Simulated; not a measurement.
**EuNi2As2: parallel and opposed starts**

A self-consistent run ends on one state, which hangs on the start. Several orders of EuNi2As2 are therefore started and their energies compared.

Calculated with an electronic-structure code; PBEsol with U = 6 eV on Eu f; plane-wave spin-polarised DFT, collinear, default PAW files, self-consistent single point.

Experimental background.

“Spiral magnetic ordering of the Eu moments in EuNi2As2” (2018, arxiv:1811.07343) reports for EuNi2As2, tetragonal ThCr2Si2 type, by single-crystal neutron diffraction (Bi-flux-grown single crystal, 2 K): moment (ordered Eu moment, in the ab plane) 6.75 ± 0.06 μB [refined with spiral model; absorption correction was difficult for the irregularly shaped …].

This is a report of a sequence of runs, with most program output left out.

## Step 1: Starting point

It takes space group I4/mmm (No. 139, tetragonal). Conventional cell: a = 4.087 Å, b = 4.087 Å, c = 10.127 Å, α = 90.00°, β = 90.00°, γ = 90.00°. Eu has 10 As at 3.20 to 3.69 Å and 8 Ni at 3.25 Å nearest. Ni has 4 As at 2.35 Å and 4 Ni at 2.89 Å and 4 Eu at 3.25 Å nearest. Nearest to As lie 4 Ni at 2.35 Å and 5 As at 2.74 to 3.71 Å and 5 Eu at 3.20 to 3.69 Å. Farther neighbours are not listed.

Structure file:

```cif
data_structure
_symmetry_space_group_name_H-M 'I4/mmm'
_symmetry_Int_Tables_number 139
_cell_length_a 4.0874
_cell_length_b 4.0874
_cell_length_c 10.1268
_cell_angle_alpha 90.000
_cell_angle_beta 90.000
_cell_angle_gamma 90.000
_cell_volume 169.19
loop_
_atom_site_label
_atom_site_type_symbol
_atom_site_symmetry_multiplicity
_atom_site_Wyckoff_symbol
_atom_site_fract_x
_atom_site_fract_y
_atom_site_fract_z
_atom_site_occupancy
Eu1 Eu 2 a 0.00000 0.00000 0.00000 1
Ni1 Ni 4 d 0.00000 0.50000 0.25000 1
As1 As 4 e 0.50000 0.50000 0.13540 1
```

## Step 2: Run 1 (ferro +++)

The first start has every moment pointing the same way.

input.yaml reads:

```yaml
crystal:
  lattice:
    - [-2.0437191904, 2.0437191904, 5.0633895075]
    - [2.0437191904, -2.0437191904, 5.0633895075]
    - [2.0437191904, 2.0437191904, -5.0633895075]
  atoms:
    - { symbol: Eu, position: [0.0, 0.0, 0.0], spin: 7.0 }
    - { symbol: Ni, position: [0.75, 0.25, 0.5], spin: 1.0 }
    - { symbol: Ni, position: [0.25, 0.75, 0.5], spin: 1.0 }
    - { symbol: As, position: [0.63540339, 0.63540339, 0.0] }
    - { symbol: As, position: [0.36459661, 0.36459661, 0.0] }
magnetization:
  spin_polarized: true
kpoints:
  mp_grid: { grid: [16, 16, 16] }
hamiltonian:
  xc: pbesol
  hubbard:
    sites: [{ species: Eu, l: f, u_eff: 6.0 }]
    projectors: ortho-atomic
scf:
  occupations: { method: fermi_dirac, width: 0.05 }
  lower_state_search: "off"
checkpoint:
  write: ground.run
  compress: false
  write_wavefunctions: false
  write_every: 100000
```

The run is started by

```bash
> dft run input.yaml --threads 4 --pin off --max-ram 8192MiB --backend cpu --events-out ev --progress --plain --runs-dir out
```

Elapsed: 80 s, on 4 threads of Arm Neoverse V2, shared host; peak memory 2.5 GiB; 5.1 min of CPU time.

Site moment by atom:

| atom | site moment (μB) |
| --- | --- |
| Eu1 | 6.89 |
| Ni2 | -0.01 |
| Ni3 | -0.01 |
| As4 | -0.01 |
| As5 | -0.01 |

The run ends ferromagnetic, with moments up to 6.89 μB; some typed moments fell under 0.15 μB.

## Step 3: Order 2, typed as ferri ++−

Opposed moments come next; the k mesh has the same density, so that energies compare.

input.yaml, as its differences from that of step 2:

```diff
@@ -8,3 +8,3 @@
     - { symbol: Ni, position: [0.75, 0.25, 0.5], spin: 1.0 }
-    - { symbol: Ni, position: [0.25, 0.75, 0.5], spin: 1.0 }
+    - { symbol: Ni, position: [0.25, 0.75, 0.5], spin: -1.0 }
     - { symbol: As, position: [0.63540339, 0.63540339, 0.0] }
```

The job ended after 2.9 min (4 threads; peak memory 2.6 GiB; 11 min of CPU time).

Site moment by atom:

| atom | site moment (μB) |
| --- | --- |
| Eu1 | 6.89 |
| Ni2 | -0.01 |
| Ni3 | -0.01 |
| As4 | -0.01 |
| As5 | -0.01 |

The run ends ferromagnetic, with moments up to 6.89 μB; some typed moments fell under 0.15 μB.

## Step 4: Start 3: antiferro q=(1/2,1/2,1/2) +−+−−+

Wavevectors q are in fractions of the reciprocal vectors of the first cell as typed.

This order needs a doubled cell of 10 atoms.

input.yaml, the sections that differ from step 3:

```yaml
crystal:
  lattice:
    - [-4.0874383808, 4.0874383808, 10.126779015]
    - [0.0, 0.0, 10.126779015]
    - [0.0, 4.0874383808, 0.0]
  atoms:
    - { symbol: Eu, position: [0.0, 0.0, 0.0], spin: 7.0 }
    - { symbol: Eu, position: [0.5, 0.0, 0.0], spin: -7.0 }
    - { symbol: Ni, position: [0.0, 0.25, 0.5], spin: 1.0 }
    - { symbol: Ni, position: [0.5, 0.25, 0.5], spin: -1.0 }
    - { symbol: Ni, position: [0.5, 0.75, 0.5], spin: -1.0 }
    - { symbol: Ni, position: [0.0, 0.75, 0.5], spin: 1.0 }
    - { symbol: As, position: [0.0, 0.63540339, 0.0] }
    - { symbol: As, position: [0.5, 0.63540339, 0.0] }
    - { symbol: As, position: [0.0, 0.36459661, 0.0] }
    - { symbol: As, position: [0.5, 0.36459661, 0.0] }
kpoints:
  mp_grid: { grid: [8, 16, 16] }
# magnetization, hamiltonian, scf, checkpoint: as in step 3
```

Run time: 3.7 min. Hardware: 4 threads; peak memory 7.3 GiB.

Site moment by atom:

| atom | site moment (μB) |
| --- | --- |
| Eu1 | 6.89 |
| Eu2 | -6.89 |
| Ni3 | 0.00 |
| Ni4 | 0.00 |
| Ni5 | 0.00 |
| Ni6 | 0.00 |
| As7 | 0.01 |
| As8 | -0.01 |
| As9 | 0.01 |
| As10 | -0.01 |

The run ends antiferromagnetic, with moments up to 6.89 μB; some typed moments fell under 0.15 μB, 0.524 meV an atom below the first run in free energy.

## Step 5: Order 4, typed as antiferro q=(0,0,1/2) +−+−−+

The cell is doubled to 10 atoms to hold this order.

This run holds the same structure in another cell (a 11.660 → 5.830 Å, b 10.127 → 5.830 Å, c 4.087 → 11.660 Å, α 90.0 → 139.0°, β 69.5 → 139.0°, γ 29.7 → 59.4°).

input.yaml, the sections that differ from step 4:

```yaml
crystal:
  lattice:
    - [-2.0437191904, 2.0437191904, 5.0633895075]
    - [2.0437191904, -2.0437191904, 5.0633895075]
    - [4.0874383808, 4.0874383808, -10.126779015]
  atoms:
    - { symbol: Eu, position: [0.0, 0.0, 0.0], spin: 7.0 }
    - { symbol: Eu, position: [0.0, 0.0, 0.5], spin: -7.0 }
    - { symbol: Ni, position: [0.75, 0.25, 0.25], spin: 1.0 }
    - { symbol: Ni, position: [0.75, 0.25, 0.75], spin: -1.0 }
    - { symbol: Ni, position: [0.25, 0.75, 0.25], spin: -1.0 }
    - { symbol: Ni, position: [0.25, 0.75, 0.75], spin: 1.0 }
    - { symbol: As, position: [0.63540339, 0.63540339, 0.0] }
    - { symbol: As, position: [0.63540339, 0.63540339, 0.5] }
    - { symbol: As, position: [0.36459661, 0.36459661, 0.0] }
    - { symbol: As, position: [0.36459661, 0.36459661, 0.5] }
kpoints:
  mp_grid: { grid: [16, 16, 8] }
# magnetization, hamiltonian, scf, checkpoint: as in step 4
```

Run time: 13 s. Hardware: 4 threads; peak memory 3.6 GiB.

The program refused the input before any cycle.

The program's message: “Error: memory limit exceeded: the `cold-start seed` phase needs 10.17 GiB against the run's memory maximum of 8.00 GiB; largest carriers: wavefunctions 6.41 GiB, hubbard atomic tables 3.18 GiB, unmode …”

The program's reason: memory limit exceeded: the `cold-start seed` phase needs 10.17 GiB against the run's memory maximum of 8.00 GiB.

## Step 6: Start 5: antiferro q=(0,1/2,0) +−−++−

The cell is doubled to 10 atoms to hold this order.

This run holds the same structure in another cell (a 11.660 → 5.830 Å, b 10.127 → 11.660 Å, c 4.087 → 5.830 Å, α 90.0 → 139.0°, β 69.5 → 139.0°, γ 29.7 → 59.4°).

input.yaml, the sections that differ from step 5:

```yaml
crystal:
  lattice:
    - [-2.0437191904, 2.0437191904, 5.0633895075]
    - [4.0874383808, -4.0874383808, 10.126779015]
    - [2.0437191904, 2.0437191904, -5.0633895075]
  atoms:
    - { symbol: Eu, position: [0.0, 0.0, 0.0], spin: 7.0 }
    - { symbol: Eu, position: [0.0, 0.5, 0.0], spin: -7.0 }
    - { symbol: Ni, position: [0.75, 0.125, 0.5], spin: -1.0 }
    - { symbol: Ni, position: [0.75, 0.625, 0.5], spin: 1.0 }
    - { symbol: Ni, position: [0.25, 0.375, 0.5], spin: 1.0 }
    - { symbol: Ni, position: [0.25, 0.875, 0.5], spin: -1.0 }
    - { symbol: As, position: [0.63540339, 0.317701695, 0.0] }
    - { symbol: As, position: [0.63540339, 0.817701695, 0.0] }
    - { symbol: As, position: [0.36459661, 0.182298305, 0.0] }
    - { symbol: As, position: [0.36459661, 0.682298305, 0.0] }
kpoints:
  mp_grid: { grid: [16, 8, 16] }
# magnetization, hamiltonian, scf, checkpoint: as in step 5
```

It took 12 s on 4 threads; peak memory 3.4 GiB.

The program refused the input before any cycle.

The program's message: “Error: memory limit exceeded: the `cold-start seed` phase needs 9.64 GiB against the run's memory maximum of 8.00 GiB; largest carriers: wavefunctions 6.06 GiB, hubbard atomic tables 3.00 GiB, unmodel …”

The program's reason: memory limit exceeded: the `cold-start seed` phase needs 9.64 GiB against the run's memory maximum of 8.00 GiB.

## Step 7: Ranking

Lowest of the starts tried; no proof of the ground state; magnetic atoms are those with over 0.25 μB in the lowest state with moments; «order kept» is no where a typed moment turned over or fell under 0.15 μB. Ranking, by row:

| typed order | final state | order kept | energy over the lowest (meV an atom) | energy (meV a magnetic atom) | largest moment (μB) | net moment (μB a cell) | atoms |
| --- | --- | --- | --- | --- | --- | --- | --- |
| antiferro q=(1/2,1/2,1/2) +-+--+ | antiferromagnetic | no | 0 | 0 | 6.888 | 0 | 10 |
| ferri ++- | ferromagnetic | no | 0.524 | 2.62 | 6.887 | 7.028 | 5 |
| ferro +++ | ferromagnetic | no | 0.524 | 2.62 | 6.887 | 7.027 | 5 |

## Step 8: What came out

| Quantity | Value |
| --- | --- |
| lowest state found | antiferromagnetic (typed antiferro q=(1/2,1/2,1/2) +−+−−+) |
| largest site moment in that state | 6.89 μB |
| net moment a cell in that state | 0 μB |
| next state | ferromagnetic, 2.62 meV a magnetic atom higher |

Of the runs that finished, the antiferromagnetic state from the start «antiferro q=(1/2,1/2,1/2) +−+−−+» lies lowest, with moments up to 6.89 μB, 2.6 meV a magnetic atom below the next, a ferromagnetic state. Not in the ranking, since the run did not finish: «antiferro q=(0,0,1/2) +−+−−+» and «antiferro q=(0,1/2,0) +−−++−».

Caveats: Only free energies at a smearing of 0.05 eV are compared; with states at the Fermi level the differences shift at zero width. Only 2 distinct end states were reached, which is no proof of the ground state: further patterns and wavevectors are not in the ranking. Computed site moments are spin alone, inside a sphere; measured ones hold the orbital part as well. The cell is a computed entry of a database, at its computed volume; whether it is the phase that this substance takes at low temperature was not checked, so the results belong to this structure alone. The program's own search for lower states was off in the run that this rests on. The 4f shell is half filled, so it carries no orbital moment to first order.

Comparison with the measured values:

```
        quantity  measured  PBEsol with U = 6 eV on Eu f
moment (Eu) (μB)      6.75                 6.89 (+2.0 %)
```

Measured values from arxiv:1811.07343 (2018).

How well it matches: The moment is off by +2.0 %. No cell relaxation is part of this session.

[Logs and program files are shortened in this print: banners, set-up blocks, solver, clock and traceback lines can be left out without a mark of their own.]

[Logs are printed without paths, hosts, clocks, repeated set-up lines and the standing remarks that a program may print on its own settings, such as how far it seeks lower states.]

[Hosts, paths, dates, database ids (printed as entryN), source tags and the programs' standing remarks are cut or masked in the printed files.]

[Where a cell is said to come from a database of computed structures, the database is the Materials Project.]
